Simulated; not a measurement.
# CeAlGe: Hubbard U from linear response

Aim: a Hubbard U for Ce in CeAlGe from linear response.

Calculated with an electronic-structure code; functionals named at each step; plane waves, collinear spin, no spin–orbit coupling.

In doubt: a part-filled 4f shell, where there is one, can sit in one of many states, so energies may not be the lowest and differences between runs may mislead.

### 1. Starting point

It takes space group I4_1md (No. 109, tetragonal). Conventional cell: a = 4.270 Å, b = 4.270 Å, c = 14.866 Å, α = 90.00°, β = 90.00°, γ = 90.00°. Ce has 6 Ge at 3.26 to 3.28 Å and 6 Al at 3.27 Å nearest. Al has 3 Ge at 2.46 to 2.48 Å and 6 Ce at 3.27 Å nearest. Ge has 3 Al at 2.46 to 2.48 Å and 6 Ce at 3.26 to 3.28 Å nearest. Farther neighbours are not listed.

Coordinates:

```cif
data_structure
_symmetry_space_group_name_H-M 'I4_1md'
_symmetry_Int_Tables_number 109
_cell_length_a 4.2701
_cell_length_b 4.2701
_cell_length_c 14.8661
_cell_angle_alpha 90.000
_cell_angle_beta 90.000
_cell_angle_gamma 90.000
_cell_volume 271.06
loop_
_atom_site_label
_atom_site_type_symbol
_atom_site_symmetry_multiplicity
_atom_site_Wyckoff_symbol
_atom_site_fract_x
_atom_site_fract_y
_atom_site_fract_z
_atom_site_occupancy
Ce1 Ce 4 a 0.50000 0.50000 0.83183 1
Al1 Al 4 a 0.00000 0.00000 0.91543 1
Ge1 Ge 4 a 0.50000 0.50000 0.24974 1
```

The cell comes from a database of computed structures, and need not be the one that the compound takes in experiment.

Open 4f shells have many stationary orbital fillings and no spin–orbit coupling acts here, so energy differences of a few meV can stem from the filling and not from the order.

### 2. Choosing the state

The response depends on the magnetic state, so a state is chosen first, with a typed U.

One start converged, under PBE with U = 6.12 eV on Ce f.

The input, input.yaml:

```yaml
crystal:
  lattice:
    - [-2.135036255, 2.135036255, 7.43306395]
    - [2.135036255, -2.135036255, 7.43306395]
    - [2.135036255, 2.135036255, -7.43306395]
  atoms:
    - { symbol: Ce, position: [0.58183096, 0.58183096, 0.0], spin: 1.0 }
    - { symbol: Ce, position: [0.33183096, 0.83183096, 0.5], spin: 1.0 }
    - { symbol: Al, position: [0.16543332, 0.16543332, 0.0] }
    - { symbol: Al, position: [0.91543332, 0.41543332, 0.5] }
    - { symbol: Ge, position: [0.99973572, 0.99973572, 0.0] }
    - { symbol: Ge, position: [0.74973572, 0.24973572, 0.5] }
magnetization:
  spin_polarized: true
kpoints:
  mp_grid: { grid: [13, 13, 13] }
hamiltonian:
  xc: pbe
  hubbard: { sites: [{ species: Ce, l: f, u_eff: 6.12 }] }
scf:
  occupations: { method: fermi_dirac, width: 0.1 }
output:
  eigenvalues: true
```

On the command line:

```
$ dft run input.yaml --threads 4 --pin off --max-ram 9216MiB --backend cpu --events-out ev --progress --plain --runs-dir out
```

Numbers of over 12 decimals in the logs are rounded to 6 here.

The log of the run:

```text
basis.fft_grid_basis auto: the FFT boxes are laid along the combinations [[1, 0, 1], [0, 1, 1], [0, 0, 1]] of the cell's own vectors, 4.270, 4.270 and 8.023 Å long. The dense box has 30×30×54 points. Along the cell's own vectors, as sized, it would have 54×54×54, 3.24 times as many. Of the 8 symmetry operations that the crystal satisfies within crystal.symmetry.tolerance (time reversal apart; of a slab, those that ke [...]
Ce: projections on atomic orbitals take those of the free atom [Kr 4d10] 4f1 5s2 5p6 5d1 6s2, of charge +0.00 (hamiltonian.pseudopotentials.projection_atoms); the dataset's partial waves leave at most 1.4e-5 of an orbital's norm unspanned inside its sphere
Al: projections on atomic orbitals take those of the free atom [Ne] 3s2 3p1, of charge +0.00 (hamiltonian.pseudopotentials.projection_atoms); the dataset's partial waves leave at most 3.3e-8 of an orbital's norm unspanned inside its sphere
Ge: projections on atomic orbitals take those of the free atom [Ar] 3d10 4s2 4p2, of charge +0.00 (hamiltonian.pseudopotentials.projection_atoms); the dataset's partial waves leave at most 1.2e-6 of an orbital's norm unspanned inside its sphere
band count auto-derived: 48 (N_el = 58.0; filled up to band 29; 36 by the electrons, moments and atoms)
Engine: dft, aarch64-unknown-linux-gnu
Pseudopotentials: kind: paw
Pseudopotential: Ce, paw, valence charge 12, recommended cutoff 420 eV (normal), Ce.paw
Pseudopotential: Al, paw, valence charge 3, recommended cutoff 420 eV (normal), Al.paw
Pseudopotential: Ge, paw, valence charge 14, recommended cutoff 420 eV (normal), Ge.paw
[...]
Absolute magnetization: 2.1452 μB (∫|ρ↑−ρ↓|, with the PAW one-centre terms)
Spin contamination: 0.0416 ħ² per cell (⟨S²⟩ above its minimum at these occupations)
Per-site moments (μB) at R_I (Å): [(0.990346, 1.343397), (0.990346, 1.343397), (-0.00240604, 1.016104), (-0.00240604, 1.016104), (-0.0085293, 1.016104), (-0.0085293, 1.016104)]
Free energy (F): -22818.784375 eV
Harris-Foulkes:  -22818.784375 eV  (|F-HF|=3.10e-9)
Internal energy: -22818.749531 eV  (E = F + TS)
E sigma→0 (E₀):  -22818.766953 eV
Entropy (-TS):   -0.034844 eV (-5.807 meV/atom)
Fermi energy:    11.334395 eV
--- Per-component energies (eV) ---
  E_band       = -270.519898
  E_kinetic    = 1008.081127
  E_local      = -5884.343165  (includes V_loc(G=0)·N_el)
  E_nonlocal   = 779.953421
  E_hartree    = 2539.759246
  E_xc         = -676.845835
  E_vxc        = -682.561490  (∫ρ·V_xc dr)
  E_hubbard    = 0.343965  (on-site DFT+U / exact-exchange correction)
  E_vhub       = -5.631964  (the Hubbard potential's part of the band-sum identity)
  E_paw        = -15934.789817  (= ΣΔE_a)
  E_vpaw       = -565.538233  (= ΣTr[D̂ρ^β])
  E_aug_tail   = 0.000655  (compensation charges beyond the density's cutoff)
  E_ewald      = -4650.909127
  E_smearing   = -0.034844  (= −TS)
  E_closure    = 0.000000  (closes the sum)
  Σ components = -22818.784375   (vs F -22818.784375, Δ=0.00e0)
--- Band table (eV; the first three rows and the last of 392) ---
  k-point 0 ↑: bands = [... 25 lower, 9.0463, 9.5339, 9.8495, 9.8495, 10.5890, 11.7049, 11.8434, 12.9187, ... 20 higher]
  k-point 1 ↑: bands = [... 25 lower, 9.0888, 9.5347, 9.8239, 10.2103, 10.7663, 11.7112, 12.0538, 12.5131, ... 20 higher]
  k-point 2 ↑: bands = [... 25 lower, 8.7274, 9.3436, 9.7646, 11.0197, 11.0382, 11.5759, 11.5945, 11.9547, ... 20 higher]
  k-point 195 ↓: bands = [... 25 lower, 9.8380, 9.8448, 10.3838, 12.5888, 12.5925, 13.2831, 13.4333, 13.7142, ... 20 higher]
Occupation matrices written to <dir>
[key lines of the parts left out:]
SCF converged after 14 iterations (7 of them in the search for the orbital order of the open f shells)
Magnetization: 2.0182 μB (30.0091 up, 27.9909 down)
```

It took 5.8 min on 4 threads of Arm Neoverse V1, shared host; peak memory 2.8 GiB.

Spin moment in the sphere by atom:

| atom | spin moment in the sphere (μB) |
| --- | --- |
| Ce1 | 0.990 |
| Ce2 | 0.990 |
| Al3 | -0.002 |
| Al4 | -0.002 |
| Ge5 | -0.009 |
| Ge6 | -0.009 |

### 3. PBE

A run without U, to see what the plain functional makes of this start.

Changes to input.yaml since step 2:

```diff
@@ -6,4 +6,4 @@
   atoms:
-    - { symbol: Ce, position: [0.58183096, 0.58183096, 0.0], spin: 1.0 }
-    - { symbol: Ce, position: [0.33183096, 0.83183096, 0.5], spin: 1.0 }
+    - { symbol: Ce, position: [0.58183096, 0.58183096, 0.0], spin: 1.1 }
+    - { symbol: Ce, position: [0.33183096, 0.83183096, 0.5], spin: 1.1 }
     - { symbol: Al, position: [0.16543332, 0.16543332, 0.0] }
@@ -15,6 +15,5 @@
 kpoints:
-  mp_grid: { grid: [13, 13, 13] }
+  mp_grid: { grid: [14, 14, 14] }
 hamiltonian:
   xc: pbe
-  hubbard: { sites: [{ species: Ce, l: f, u_eff: 6.12 }] }
 scf:
```

The log of the run:

```text
[...]
Crystal: 6 atoms, lattice volume = 135.531 Å³
Basis set: ecut = 420 eV, 2609 PW (Γ), FFT grids on a1+a3, a2+a3, a3
Bands: 48, of which v1, the nominal top of the filled ones, is band 29 counted from 1 (28 counted from 0)
Symmetry: 8 space group operations
[...]
k-points: 244 of 2744 (time reversal used)
[...]
Starting moments: Σ|m| = 2.2 μB on 2 of 6 sites
[...]
SCF iter   1: F=—  HF=-22821.708236 eV  |F-HF|=—  |Δ(HF+E_count)|=         —  Δρ=6.67e-2 (↑5.77e-2 ↓6.67e-2)  dr2=9.10e0  dr2_m=5.46e-1  M=1.090 μB ∫|m|=1.098 μB  β_m=0.30  ethr=3.10e-3  ⟨swp⟩=6.0  Hψ=97672  notcnv=0
[...]
SCF iter  13: F=-22819.939880 eV  HF=-22819.939880 eV  |F-HF|=9.44e-9  |Δ(HF+E_count)|=   5.08e-8  Δρ=3.14e-6 (↑3.14e-6 ↓3.04e-7)  dr2=1.46e-8  dr2_m=2.94e-9  M=1.797 μB ∫|m|=1.829 μB  ethr=1.93e-11  ⟨swp⟩=2.1  Hψ=75476  notcnv=0
SCF 1 converged in 13 iterations: F = -22819.939880 eV  dr2 = 1.46e-8
[...]
SCF converged after 13 iterations
Magnetization: 1.7967 μB (29.8984 up, 28.1016 down)
Absolute magnetization: 1.8306 μB (∫|ρ↑−ρ↓|, with the PAW one-centre terms)
[...]
Per-site moments (μB) at R_I (Å): [(0.784197, 1.343397), (0.784197, 1.343397), (0.010894, 1.016104), (0.010894, 1.016104), (-0.00380375, 1.016104), (-0.00380375, 1.016104)]
Free energy (F): -22819.939880 eV
[...]
Internal energy: -22819.509548 eV  (E = F + TS)
E sigma→0 (E₀):  -22819.724714 eV
Entropy (-TS):   -0.430332 eV (-71.722 meV/atom)
Fermi energy:    11.104950 eV
[...]
--- Band table (eV; the first three rows and the last of 488) ---
  k-point 0 ↑: bands = [... 25 lower, 9.7108, 9.7108, 10.5239, 10.8353, 10.8705, 11.1729, 11.2721, 11.2721, ... 15 higher]
  k-point 1 ↑: bands = [... 25 lower, 9.6998, 9.9956, 10.6163, 10.8705, 10.9575, 11.1665, 11.2467, 11.2655, ... 15 higher]
  k-point 2 ↑: bands = [... 25 lower, 9.6692, 10.6438, 10.7382, 10.8564, 10.9785, 11.1203, 11.1861, 11.2995, ... 15 higher]
  k-point 243 ↓: bands = [... 25 lower, 9.7395, 9.8588, 9.8588, 11.5350, 11.5350, 11.6273, 11.6273, 11.8215, ... 15 higher]
```

Run time: 2.6 min. Hardware: 4 threads; peak memory 2.2 GiB.

Numbers from this step:

| Property | Result |
| --- | --- |
| magnetization | 1.797 μB |
| final state | ferromagnetic |
| largest moment | 0.784 μB |

### 4. A changed input

The input is changed on purpose, to see how the run answers a poor choice.

Changes to input.yaml since step 3:

```diff
@@ -20,2 +20,4 @@
   occupations: { method: fermi_dirac, width: 0.1 }
+  NELM: 0.3
+  max_iter: 100
 output:
```

The log of the run:

```text
Error: YAML parse error: error: line 21 column 3: unknown field `NELM`, expected one of max_iter, algorithm, n_extra_bands, self_checks, convergence, lower_state_search, omitted_lower_state_checks, lower_solution_reach, mixing, occupations, eigensolver, initial_density, exx
  --> <input>:21:3
   |
19 | scf:
20 |   occupations: { method: fermi_dirac, width: 0.1 }
21 |   NELM: 0.3
   |   ^ unknown field `NELM`, expected one of max_iter, algorithm, n_extra_bands, self_checks, convergence, lower_state_search, omitted_lower_state_checks, lower_solution_reach, mixing, occupations, eigensolver, initial_density, exx
22 |   max_iter: 100
23 | output:
   |
```

Elapsed: 0.02 s, on 4 threads; peak memory 0.022 GiB.

The program refused the input before any cycle.

The program's message: “Error: YAML parse error: error: line 21 column 3: unknown field `NELM`, expected one of max_iter, algorithm, n_extra_bands, self_checks, convergence, lower_state_search, omitted_lower_state_checks, lo …”

The change that led to it: scf.NELM = 0.3 and scf.max_iter = 100.

(Continued in part 2 of 2.)

[Logs and program files are shortened in this print: banners, set-up blocks, solver, clock and traceback lines can be left out without a mark of their own.]

[Logs are printed without paths, hosts, clocks, repeated set-up lines and the standing remarks that a program may print on its own settings, such as how far it seeks lower states.]

[Hosts, paths, dates, database ids (printed as entryN), source tags and the programs' standing remarks are cut or masked in the printed files.]

[Where a cell is said to come from a database of computed structures, the database is the Materials Project.]
